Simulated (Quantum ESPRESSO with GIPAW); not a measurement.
# Strain and the 15N shielding in Be3N2

GIPAW runs (PBEsol, plane-wave PAW from pslibrary 1.0.0 recipes, cutoffs 55 and 340 Ry, one 9×9×9 mesh for all shielding runs; Quantum ESPRESSO with GIPAW, a patched development version; no spin-orbit coupling, no macroscopic shape term) on Be3N2, space group R3m before straining. The cell below is strained in the basal plane, with the c axis held, and the atoms are relaxed in pw.x at each strain, zero included.

```
CELL_PARAMETERS angstrom
1.41981 0.81972 4.86622
-1.41981 0.81972 4.86622
0.00000 -1.63945 4.86622
ATOMIC_POSITIONS crystal
N 0.70843 0.70843 0.70843
N 0.20415 0.20415 0.20415
Be 0.08891 0.08891 0.08891
Be 0.31756 0.31756 0.31756
Be 0.85905 0.85905 0.85905
```

The cell is a computed entry of the Materials Project; it need not be the form that is stable at ambient conditions.

The bonds are those of N(1) (atom 1; bound to Be6). One row is withheld.

| strain (%) | mean bond (Å) | σ_iso N(1) (ppm) | σ_iso N(2) (ppm) | σ_iso Be(1) (ppm) | σ_iso Be(2) (ppm) | span N(1) (ppm) |
| --- | --- | --- | --- | --- | --- | --- |
| -1.5 | 1.7871 | 210.27 | 149.05 | 91.400 | 90.557 | 24.3 |
| -1.125 | 1.7929 | ? | ? | ? | ? | ? |
| -0.75 | 1.7986 | 207.81 | 149.32 | 91.324 | 90.463 | 20.6 |
| 0 | 1.8101 | 205.17 | 149.39 | 91.251 | 90.372 | 17.0 |
| +0.375 | 1.8157 | 203.64 | 149.13 | 91.229 | 90.338 | 15.6 |
| +0.75 | 1.8216 | 202.34 | 149.23 | 91.186 | 90.282 | 13.6 |
| +1.5 | 1.8334 | 199.55 | 149.15 | 91.106 | 90.183 | 9.8 |

**Task.** Fit σ_iso of N(1) against strain, judge whether a straight line is enough, and predict the withheld row at -1.125 %.

1. With n = 6: Σx = 0.375, Σy = 1228.78, Σx² = 5.7656, Σxy = 56.183.

2. Slope b = (nΣxy − ΣxΣy)/(nΣx² − (Σx)²) = -3.59 ppm per %, intercept a = (Σy − bΣx)/n = 205.02 ppm.

3. Residuals (run less line), in the order of the table: -0.14, +0.10, +0.15, -0.03, +0.01, -0.09 ppm. They show no clear bend at this precision, so the line is kept.

4. At -1.125 % (inside the fitted range) the line gives 209.06 ppm.

5. The run gives:

| strain (%) | mean bond (Å) | σ_iso N(1) (ppm) | σ_iso N(2) (ppm) | σ_iso Be(1) (ppm) | σ_iso Be(2) (ppm) | span N(1) (ppm) |
| --- | --- | --- | --- | --- | --- | --- |
| -1.125 | 1.7929 | 209.09 | 149.25 | 91.358 | 90.508 | 22.4 |

Prediction less run: the line misses by -0.03 ppm. Stretching by 1 % deshields N(1) by about 3.6 ppm, or 2.3 ppm for 0.01 Å of mean bond length. The shift moves the opposite way, scaled by the slope of a reference line. Over the table σ of N(2) goes from 149.05 to 149.15 ppm, not steadily. Over the table σ of Be(1) goes from 91.40 to 91.11 ppm. Over the table σ of Be(2) goes from 90.56 to 90.18 ppm. Zero strain is the database's lattice with relaxed atoms, not this functional's rest cell, and neither cutoff nor mesh was tested for the slopes. The omitted shape term, common to all sites, changes with strain too. This build of gipaw.x prints that it is not audited and that its numbers are no references by themselves. The relaxations ran on cheaper settings and stop at small residual forces, which adds noise that small residuals can't be told from. pw.x warned of eigenvalues not converged in some cycles of these runs, which then met the threshold.

Wall times in the study that this comes from, which may hold more runs than are used here (PBEsol, Be3N2, 5 atoms), all on 4 MPI ranks of Arm Neoverse V1, shared host:

| program | run | k-mesh | cutoff | runs | wall time |
| --- | --- | --- | --- | --- | --- |
| Quantum ESPRESSO's pw.x | SCF | 8×8×8 | 55 Ry | 1 | 23 s |
| Quantum ESPRESSO's pw.x | relaxation of atoms | 8×8×8 | 50 Ry | 1 | 70 s |
| Quantum ESPRESSO's pw.x | SCF | 9×9×9 | 55 Ry | 7 | 61 to 85 s each |
| Quantum ESPRESSO's gipaw.x | NMR shieldings | 9×9×9 | 55 Ry | 7 | 6.2 to 6.4 min each |
| Quantum ESPRESSO's pw.x | relaxation of atoms | 9×9×9 | 50 Ry | 6 | 1.7 to 4 min each |

Each time is that of one step. Some steps read the files of earlier runs, which need not all be listed here.

[Banner, clock, file and message-heading lines were taken out of the pw.x and gipaw.x logs.]

[Logs are printed without paths, hosts, clocks, repeated set-up lines and the standing remarks that a program may print on its own settings, such as how far it seeks lower states.]

[Hosts, paths, dates, database ids (printed as entryN), source tags and the programs' standing remarks are cut or masked in the printed files.]

[This study's Quantum ESPRESSO runs used a patched development version (8.0dev).]
